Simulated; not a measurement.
# PtSe2 (Sudovikovite, P-3m1): cost and accuracy of phonon frequencies, part 2 of 3

Aim: how much do the phonons of PtSe2 (Sudovikovite, P-3m1) hang on the functional and the potentials, and what does each cost?

DFT PBEsol, scalar-relativistic, plane waves, PAW (the session's first sound run).

So far. Step 3 (Relaxing to small forces for the phonons): The largest force component left is 0.0030 meV/Å and the pressure is -0.004 GPa, within the tolerances set. The cell now holds 19.85 Å³/atom.

The database entry behind the starting cell has ideal inner coordinates that were not refined, so it need not match the best structure at ambient conditions.

### Step 4. Phonons at this level, cutoff 420 eV, occupations Methfessel-Paxton

Phonons at the base level, against which the other rungs are read.

The input, input.yaml:

```yaml
crystal:
  lattice:
    - [3.7600703199, 0.0, 0.0]
    - [-1.88003516, 3.2563164171, 0.0]
    - [0.0, 0.0, 4.8625932657]
  atoms:
    - { symbol: Pt, position: [0.0, 0.0, 0.0] }
    - { symbol: Se, position: [0.3333333333, 0.6666666667, 0.2608267519] }
    - { symbol: Se, position: [0.6666666667, 0.3333333333, 0.7391732481] }
kpoints:
  mp_grid: { grid: [15, 15, 8] }
hamiltonian:
  xc: pbesol
scf:
  occupations: { method: methfessel_paxton, width: 0.2 }
output:
  eigenvalues: true
phonons:
  method: dfpt
```

Command:

```
$ dft run input.yaml --threads 4 --pin off --max-ram 16384MiB --backend cpu --events-out ev --progress --plain --runs-dir out
```

Numbers of over 12 decimals in the logs are rounded to 6 here.

The program printed:

```text
[...]
Crystal: 3 atoms, lattice volume = 59.537 Å³
Basis set: ecut = 420 eV, 1169 PW (Γ), exchange–correlation on 54×54×72 points (8 copies of the dense FFT grid, shifted against one another)
Bands: 30, of which v1, the nominal top of the filled ones, is band 25 counted from 1 (24 counted from 0)
Symmetry: 12 space group operations
k-points: 488 of 1800 (irreducible under 2 space group operations, time reversal used)
[...]
SCF iter   1: F=—  HF=-23233.469727 eV  |F-HF|=—  |Δ(HF+E_count)|=         —  Δρ=3.68e-3  dr2=8.38e-3  ethr=1.77e-3  ⟨swp⟩=5.1  Hψ=54783  notcnv=0
[...]
SCF iter   9: F=-23233.469154 eV  HF=-23233.469154 eV  |F-HF|=3.64e-12  |Δ(HF+E_count)|=  2.91e-11  S|Δr|=    0.00e0  Δρ=2.19e-8  dr2=1.26e-13  ethr=1.00e-12  ⟨swp⟩=6.0  Hψ=61401  notcnv=0
SCF 1 converged in 9 iterations: F = -23233.469154 eV  dr2 = 1.26e-13
[...]
DFPT response loops at Γ: preconditioner auto → Kerker (q_TF=auto, 2.650 Å⁻¹) (partly filled bands, converged f_vac=0.020); β = 1.00, the filter's whole step (`scf.mixing.beta` (0.50) is not read by the response loops under this deck's `scf.mixing.preconditioner`; to damp them name `kerker` or `kerker_dos`, under which they read `scf.mixing.beta`, and type it under 1.00, their step now; both keys bind the ground state too); Broyden in place of MSR1
SCF converged after 9 iterations
[...]
Free energy (F): -23233.469154 eV
[...]
Internal energy: -23233.470262 eV  (E = F + TS)
E sigma→0 (E₀):  -23233.469431 eV
Entropy (-TS):   0.001108 eV (0.369 meV/atom)
Fermi energy:    13.478782 eV
[...]
--- Band table (eV; the first three rows and the last of 488) ---
  k-point 0: bands = [... 21 lower, 11.0047, 12.4591, 12.4591, 14.2194, 14.6771, 14.6771, 16.7543, 17.5433, ... 1 higher]
  k-point 1: bands = [... 21 lower, 10.9935, 12.3464, 12.3464, 13.7576, 14.8502, 14.8502, 16.9204, 17.9837, ... 1 higher]
  k-point 2: bands = [... 21 lower, 10.9387, 12.1108, 12.1108, 12.8458, 15.2510, 15.2510, 17.3874, 18.8339, ... 1 higher]
  k-point 487: bands = [... 21 lower, 10.1599, 10.3987, 10.9555, 12.1786, 14.2041, 14.7214, 18.1471, 20.3982, ... 1 higher]
--- Phonons (Γ-DFPT): 4 representative perturbations + reference, on 488 of 1800 k-points (Σ response iterations 13) ---
  k mesh reduced under 2 symmetry operations, with k and −k counted as one. Each operation leaves every solved perturbation unchanged. A smaller set is not used because it would not reduce the number of displacements times k-points to solve
  ASR residual: 8.024e-5 → 0.000e0 eV/Å²; symmetrization residual: 4.445e-5 eV/Å²
  ASR residual per site (eV/Å²): 8.02e-5 2.57e-5 2.57e-5
  Γ frequencies (cm⁻¹): 0.00 0.00 0.00 163.53 163.53 202.04 213.34 213.34 217.97
  non-analytic LO–TO correction: not included (Born effective charges unavailable; polar crystals: no LO–TO splitting at Γ)
```

Elapsed: 2.1 min, on 4 threads of Arm Neoverse V1, shared host; peak memory 2.7 GiB; 7.6 min of CPU time.

Numbers from this step:

```yaml
sum_rule_residual_before_enforcement: 8.02e-5 eV/Å²
point_group: -3m
highest_optical_mode_at_the_zone_centre_no_lo_to_term: 218.0 cm⁻¹
lowest_optical_zone_centre_mode: 163.5 cm⁻¹
```

Patterns of degenerate modes are one choice out of their space. Modes at Γ, with each element's share of the kinetic energy:

| mode | frequency (cm⁻¹) | symmetry | Pt % | Se % |
| --- | --- | --- | --- | --- |
| 1 | 0.0 | acoustic | 55 | 45 |
| 2 | 0.0 | acoustic | 55 | 45 |
| 3 | 0.0 | acoustic | 55 | 45 |
| 4 | 163.5 | Eg | 0 | 100 |
| 5 | 163.5 | Eg | 0 | 100 |
| 6 | 202.0 | A1g | 0 | 100 |
| 7 | 213.3 | Eu | 45 | 55 |
| 8 | 213.3 | Eu | 45 | 55 |
| 9 | 218.0 | A2u | 45 | 55 |

Displacements in mode 4 (163.5 cm⁻¹), the largest set to 1:
```
Pt1  0.00  0.00  0.00
Se2  0.20 -1.00  0.00
Se3 -0.20  1.00  0.00
```

Displacements in mode 9 (218.0 cm⁻¹), the largest set to 1:
```
Pt1  0.00  0.00  0.81
Se2  0.00  0.00 -1.00
Se3  0.00  0.00 -1.00
```

Acoustic zeros apart, the lowest mode solved is real, 164 cm⁻¹.

### Step 5. Relaxation at the next level, cutoff 420 eV, level LDA, PAW

LDA is the simplest rung. It overbinds, so a smaller cell is to be expected. The cell is relaxed at this level first, starting from the base cell; the level goes from PBEsol, PAW to LDA, PAW.

This step: DFT LDA, scalar-relativistic, plane waves, PAW.

Edit input.yaml of step 4 so:

```diff
@@ -12,3 +12,3 @@
 hamiltonian:
-  xc: pbesol
+  xc: lda
 scf:
@@ -16,4 +16,9 @@
 output:
+  forces: true
+  stress: true
   eigenvalues: true
-phonons:
-  method: dfpt
+relax:
+  adjacent_minimum: "off"
+  f_tol: 0.001
+  max_steps: 60
+  cell: { stress_tol: 0.01 }
```

The program printed:

```text
[...]
Crystal: 3 atoms, lattice volume = 59.537 Å³
Basis set: ecut = 420 eV, 1169 PW (Γ)
Bands: 30, of which v1, the nominal top of the filled ones, is band 25 counted from 1 (24 counted from 0)
Symmetry: 12 space group operations
[...]
k-points: 192 of 1800
[...]
--- Relaxed structure (6 steps of the walk, 6 accepted, 1 SCFs on fresh bases) ---
[...]
cell:  # Å, volume = 57.7244 Å³
    - [3.741389, 2.872406832450689e-11, -1.2395064063916486e-17]
    - [-1.870694, 3.240138, 6.197532031958241e-18]
    - [-1.602952868345663e-17, 0, 4.761715]
  atoms:
    - { symbol: Pt, position: [0, 0, 0] }
    - { symbol: Se, position: [0.333333, 0.666667, 0.264624] }
    - { symbol: Se, position: [0.666667, 0.333333, 0.735376] }
[key lines of the parts left out:]
SCF converged after 6 iterations
Free energy (F): -23012.777906 eV
Fermi energy:    13.893768 eV
P = ⅓ Tr σ = 0.0025 GPa (0.025 kbar)
```

It took 32 s on 4 threads; peak memory 0.57 GiB.

The steps of the relaxation:

| step | energy less that of the first step (eV) | largest force component (eV/Å) | pressure (GPa) | volume (Å³) |
| --- | --- | --- | --- | --- |
| 1 | 0.0000 | 0.1311 | -2.59 | 59.54 |
| 2 | -0.0017 | 0.0082 | 2.38 | 56.42 |
| 3 | -0.0121 | 0.0054 | -0.10 | 57.93 |
| 4 | -0.0123 | 0.0021 | -0.01 | 57.79 |
| 5 | -0.0123 | 0.0002 | 0.01 | 57.72 |
| 6 | -0.0123 | 0.0001 | 0.00 | 57.72 |
| 7* | -0.0119 | 0.0003 | 0.00 | 57.72 |

Relaxation steps marked * repeat the geometry before them on a plane-wave basis chosen anew for their cell, so energy and pressure can jump there.

Forces are held to the 12 operations that the run works with; a distortion that breaks them can't arise in this run.

| conventional cell, symmetrised | before | after | change |
| --- | --- | --- | --- |
| a (Å) | 3.760 | 3.741 | -0.5 % |
| b (Å) | 3.760 | 3.741 | -0.5 % |
| c (Å) | 4.863 | 4.762 | -2.1 % |
| volume (Å³/atom) | 19.85 | 19.24 | -3.0 % |

The atoms that moved most (Å, as changes of fractional coordinates times the final cell):

| atom | dx | dy | dz | length |
| --- | --- | --- | --- | --- |
| Se3 | 0.000 | 0.000 | -0.018 | 0.018 |
| Se2 | 0.000 | 0.000 | 0.018 | 0.018 |

The relaxed structure:

```
Pt Se
1.0
     3.74139    0.00000    0.00000
    -1.87069    3.24014    0.00000
     0.00000    0.00000    4.76171
Pt Se
1 2
Direct
  0.00000 0.00000 0.00000
  0.33333 0.66667 0.26462
  0.66667 0.33333 0.73538
```

Numbers from this step:

* pressure: 0.002461 GPa
* volume per atom: 19.24 Å³

The volume is 19.24 Å³/atom, -3.0 % against the base level.

### Step 6. Phonons at this level, cutoff 420 eV, occupations Methfessel-Paxton (run 2)

Phonons at this level's own cell.

input.yaml, the sections that differ from step 5:

```yaml
crystal:
  lattice:
    - [3.7413888365, 0.0, 0.0]
    - [-1.8706944183, 3.2401377779, 0.0]
    - [0.0, 0.0, 4.7617147581]
  atoms:
    - { symbol: Pt, position: [0.0, 0.0, 0.0] }
    - { symbol: Se, position: [0.3333333333, 0.6666666667, 0.2646240803] }
    - { symbol: Se, position: [0.6666666667, 0.3333333333, 0.7353759197] }
output:
  eigenvalues: true
phonons:
  method: dfpt
# kpoints, hamiltonian, scf: as in step 5
# relax: removed
```

The program printed:

```text
[...]
Crystal: 3 atoms, lattice volume = 57.724 Å³
Basis set: ecut = 420 eV, 1119 PW (Γ), exchange–correlation on 54×54×64 points (8 copies of the dense FFT grid, shifted against one another)
Bands: 30, of which v1, the nominal top of the filled ones, is band 25 counted from 1 (24 counted from 0)
Symmetry: 12 space group operations
k-points: 488 of 1800 (irreducible under 2 space group operations, time reversal used)
[...]
k-point 2: bands = [... 21 lower, 11.3382, 12.4716, 12.4716, 13.3117, 15.6790, 15.6790, 17.7659, 19.3980, ... 1 higher]
  k-point 487: bands = [... 21 lower, 10.5308, 10.7687, 11.3487, 12.6056, 14.6802, 15.1952, 18.6032, 20.8459, ... 1 higher]
[...]
ASR residual: 7.972e-5 → 0.000e0 eV/Å²; symmetrization residual: 9.545e-6 eV/Å²
  ASR residual per site (eV/Å²): 7.97e-5 4.58e-5 4.58e-5
  Γ frequencies (cm⁻¹): 0.00 0.00 0.00 165.35 165.35 208.89 217.62 217.62 220.69
[...]
[key lines of the parts left out:]
SCF converged after 8 iterations
Free energy (F): -23012.777907 eV
Fermi energy:    13.893769 eV
```

Run time: 1.8 min. Hardware: 4 threads; peak memory 2.6 GiB; 6.8 min of CPU time.

Patterns of degenerate modes are one choice out of their space. The modes at Γ (shares of kinetic energy by element, %):

| mode | frequency (cm⁻¹) | symmetry | Pt % | Se % |
| --- | --- | --- | --- | --- |
| 1 | 0.0 | acoustic | 55 | 45 |
| 2 | 0.0 | acoustic | 55 | 45 |
| 3 | 0.0 | acoustic | 55 | 45 |
| 4 | 165.3 | Eg | 0 | 100 |
| 5 | 165.3 | Eg | 0 | 100 |
| 6 | 208.9 | A1g | 0 | 100 |
| 7 | 217.6 | Eu | 45 | 55 |
| 8 | 217.6 | Eu | 45 | 55 |
| 9 | 220.7 | A2u | 45 | 55 |

Displacements in mode 5 (165.3 cm⁻¹), the largest set to 1:
```
Pt1  0.00  0.00  0.00
Se2 -0.75 -1.00  0.00
Se3  0.75  1.00  0.00
```

Displacements in mode 9 (220.7 cm⁻¹), the largest set to 1:
```
Pt1  0.00  0.00  0.81
Se2  0.00  0.00 -1.00
Se3  0.00  0.00 -1.00
```

The highest optical mode at the zone centre (no LO-TO term) is 220.7 cm⁻¹, +2.7 cm⁻¹ against the base run, at a volume -3.0 % from the base. Acoustic zeros apart, the lowest mode solved is real, 165 cm⁻¹.

### Step 7. Relaxation at the next level, cutoff 420 eV, level PBE, PAW

PBE is the common GGA; it tends to give cells a little large. The cell is relaxed at this level first, starting from the base cell; the level goes from PBEsol, PAW to PBE, PAW.

This step: DFT PBE, scalar-relativistic, plane waves, PAW.

The input, input.yaml:

```yaml
crystal:
  lattice:
    - [3.7600703199, 0.0, 0.0]
    - [-1.88003516, 3.2563164171, 0.0]
    - [0.0, 0.0, 4.8625932657]
  atoms:
    - { symbol: Pt, position: [0.0, 0.0, 0.0] }
    - { symbol: Se, position: [0.3333333333, 0.6666666667, 0.2608267519] }
    - { symbol: Se, position: [0.6666666667, 0.3333333333, 0.7391732481] }
kpoints:
  mp_grid: { grid: [15, 15, 8] }
hamiltonian:
  xc: pbe
scf:
  occupations: { method: methfessel_paxton, width: 0.2 }
output:
  forces: true
  stress: true
  eigenvalues: true
relax:
  adjacent_minimum: "off"
  f_tol: 0.001
  max_steps: 60
  cell: { stress_tol: 0.01 }
```

The program printed:

```text
[...]
Crystal: 3 atoms, lattice volume = 59.537 Å³
Basis set: ecut = 420 eV, 1169 PW (Γ), exchange–correlation on 54×54×72 points (8 copies of the dense FFT grid, shifted against one another)
Bands: 30, of which v1, the nominal top of the filled ones, is band 25 counted from 1 (24 counted from 0)
Symmetry: 12 space group operations
[...]
k-points: 192 of 1800
[...]
--- Relaxed structure (19 steps of the walk, 18 accepted, 3 SCFs on fresh bases) ---
[...]
cell:  # Å, volume = 79.3025 Å³
    - [3.751664, 2.8802954098781013e-11, 1.6182582108475666e-16]
    - [-1.875832, 3.249036, -8.091291054237837e-17]
    - [2.0927617860027417e-16, 0, 6.505916]
  atoms:
    - { symbol: Pt, position: [0, 0, 5.945810466379756e-19] }
    - { symbol: Se, position: [0.333333, 0.666667, 0.200834] }
    - { symbol: Se, position: [0.666667, 0.333333, 0.799166] }
[key lines of the parts left out:]
SCF converged after 10 iterations
Free energy (F): -23462.369809 eV
Fermi energy:    8.734754 eV
P = ⅓ Tr σ = -0.0062 GPa (-0.062 kbar)
```

Elapsed: 2.1 min, on 4 threads; peak memory 0.64 GiB; 8.1 min of CPU time.

Step by step:

| step | energy less that of the first step (eV) | largest force component (eV/Å) | pressure (GPa) | volume (Å³) |
| --- | --- | --- | --- | --- |
| 1 | 0.0000 | 0.2194 | 5.33 | 59.54 |
| 2 | -0.0442 | 0.0205 | -1.97 | 65.89 |
| 3 | -0.0657 | 0.0075 | -0.29 | 64.95 |
| 4 | -0.0725 | 0.0118 | -0.42 | 65.98 |
| 5 | -0.0834 | 0.0160 | 0.24 | 67.78 |
| 6 | -0.0828 | 0.1184 | -0.56 | 68.83 |
| 7 | -0.0841 | 0.0011 | 0.06 | 68.33 |
| 8 | -0.0842 | 0.0044 | 0.01 | 68.71 |
| 9 | -0.0842 | 0.0003 | 0.00 | 68.70 |
| 10* | -0.0920 | 0.0027 | 0.21 | 68.70 |
| 11 | -0.0964 | 0.0041 | 0.18 | 69.92 |
| 12 | -0.1024 | 0.0283 | 0.32 | 72.45 |
| 13 | -0.1043 | 0.0281 | 0.18 | 75.20 |
| 14 | -0.1044 | 0.0144 | -0.10 | 75.29 |
| 15 | -0.1044 | 0.0005 | 0.00 | 75.29 |
| 16 | -0.1044 | 0.0007 | 0.00 | 75.30 |
| 17* | -0.1066 | 0.0017 | 0.03 | 75.30 |
| 18 | -0.1071 | 0.0010 | 0.02 | 76.08 |
| 19 | -0.1074 | 0.0204 | 0.12 | 78.52 |
| 20 | -0.1074 | 0.0033 | 0.03 | 79.07 |
| 21 | -0.1073 | 0.0006 | 0.00 | 79.30 |
| 22* | -0.1080 | 0.0004 | -0.01 | 79.30 |

Relaxation steps marked * repeat the geometry before them on a plane-wave basis chosen anew for their cell, so energy and pressure can jump there. Relaxation step 6 was tried and not accepted.

Forces are held to the 12 operations that the run works with; a distortion that breaks them can't arise in this run.

| cell as run | before | after | change |
| --- | --- | --- | --- |
| a (Å) | 3.760 | 3.752 | -0.2 % |
| b (Å) | 3.760 | 3.752 | -0.2 % |
| c (Å) | 4.863 | 6.506 | +33.8 % |
| volume (Å³/atom) | 19.85 | 26.43 | +33.2 % |

The atoms that moved most (Å, as changes of fractional coordinates times the final cell):

| atom | dx | dy | dz | length |
| --- | --- | --- | --- | --- |
| Se2 | 0.000 | 0.000 | -0.390 | 0.390 |
| Se3 | 0.000 | 0.000 | 0.390 | 0.390 |

The relaxed structure:

```cif
data_structure
_symmetry_space_group_name_H-M 'P 1'
_symmetry_Int_Tables_number 1
_cell_length_a 3.7517
_cell_length_b 3.7517
_cell_length_c 6.5059
_cell_angle_alpha 90.000
_cell_angle_beta 90.000
_cell_angle_gamma 120.000
_cell_volume 79.30
loop_
_atom_site_label
_atom_site_type_symbol
_atom_site_fract_x
_atom_site_fract_y
_atom_site_fract_z
_atom_site_occupancy
Pt1 Pt 0.00000 0.00000 0.00000 1
Se2 Se 0.33333 0.66667 0.20083 1
Se3 Se 0.66667 0.33333 0.79917 1
```

The volume is 26.43 Å³/atom, +33.2 % against the base level.

### Step 8. Phonons at this level, cutoff 420 eV, occupations fixed

Phonons at this level's own cell.

The input, input.yaml:

```yaml
crystal:
  lattice:
    - [3.7516639993, 0.0, 0.0]
    - [-1.8758319997, 3.2490363298, 0.0]
    - [0.0, 0.0, 6.5059156425]
  atoms:
    - { symbol: Pt, position: [0.0, 0.0, 0.0] }
    - { symbol: Se, position: [0.3333333333, 0.6666666667, 0.2008335985] }
    - { symbol: Se, position: [0.6666666667, 0.3333333333, 0.7991664015] }
kpoints:
  mp_grid: { grid: [15, 15, 8] }
hamiltonian:
  xc: pbe
scf:
  occupations: { method: fixed }
output:
  eigenvalues: true
phonons:
  method: dfpt
  dielectric: true
  rigid_motions: translations
```

The program printed:

```text
[...]
Crystal: 3 atoms, lattice volume = 79.303 Å³
Basis set: ecut = 420 eV, 1581 PW (Γ), exchange–correlation on 54×54×90 points (8 copies of the dense FFT grid, shifted against one another)
Bands: 30, of which v1, the nominal top of the filled ones, is band 25 counted from 1 (24 counted from 0)
Symmetry: 12 space group operations
k-points: 488 of 1800 (irreducible under 2 space group operations, time reversal used)
[...]
optical modes at Γ + LO–TO along q̂ = [1.0000, 0.0000, 0.0000]:
      ω (cm⁻¹)  modes    IR ((D/Å)²/amu)
[...]
optical modes at Γ + LO–TO along q̂ = [0.0000, 1.0000, 0.0000]:
      ω (cm⁻¹)  modes    IR ((D/Å)²/amu)
[...]
optical modes at Γ + LO–TO along q̂ = [0.0000, 0.0000, 1.0000]:
      ω (cm⁻¹)  modes    IR ((D/Å)²/amu)
        169.65      2             0.0000
        195.87      1             0.0000
        212.55      2             3.0173
        222.11      1             0.0015
[key lines of the parts left out:]
SCF converged after 10 iterations
Free energy (F): -23462.369819 eV
Fermi energy:    8.262729 eV
```

Run time: 7.1 min. Hardware: 4 threads; peak memory 4.4 GiB.

Patterns of degenerate modes are one choice out of their space. The modes at Γ (shares of kinetic energy by element, %):

| mode | frequency (cm⁻¹) | symmetry | Pt % | Se % |
| --- | --- | --- | --- | --- |
| 1 | 0.0 | acoustic | 55 | 45 |
| 2 | 0.0 | acoustic | 55 | 45 |
| 3 | 0.0 | acoustic | 55 | 45 |
| 4 | 169.7 | Eg | 0 | 100 |
| 5 | 169.7 | Eg | 0 | 100 |
| 6 | 195.9 | A1g | 0 | 100 |
| 7 | 212.6 | Eu | 45 | 55 |
| 8 | 212.6 | Eu | 45 | 55 |
| 9 | 222.1 | A2u | 45 | 55 |

The highest optical mode at the zone centre (no LO-TO term) is 222.1 cm⁻¹, +4.1 cm⁻¹ against the base run, at a volume +33.2 % from the base. Acoustic zeros apart, the lowest mode solved is real, 170 cm⁻¹.

(Continued in part 3 of 3.)

[Logs are printed without paths, hosts, clocks, repeated set-up lines and the standing remarks that a program may print on its own settings, such as how far it seeks lower states.]

[Hosts, paths, dates, database ids (printed as entryN), source tags and the programs' standing remarks are cut or masked in the printed files.]
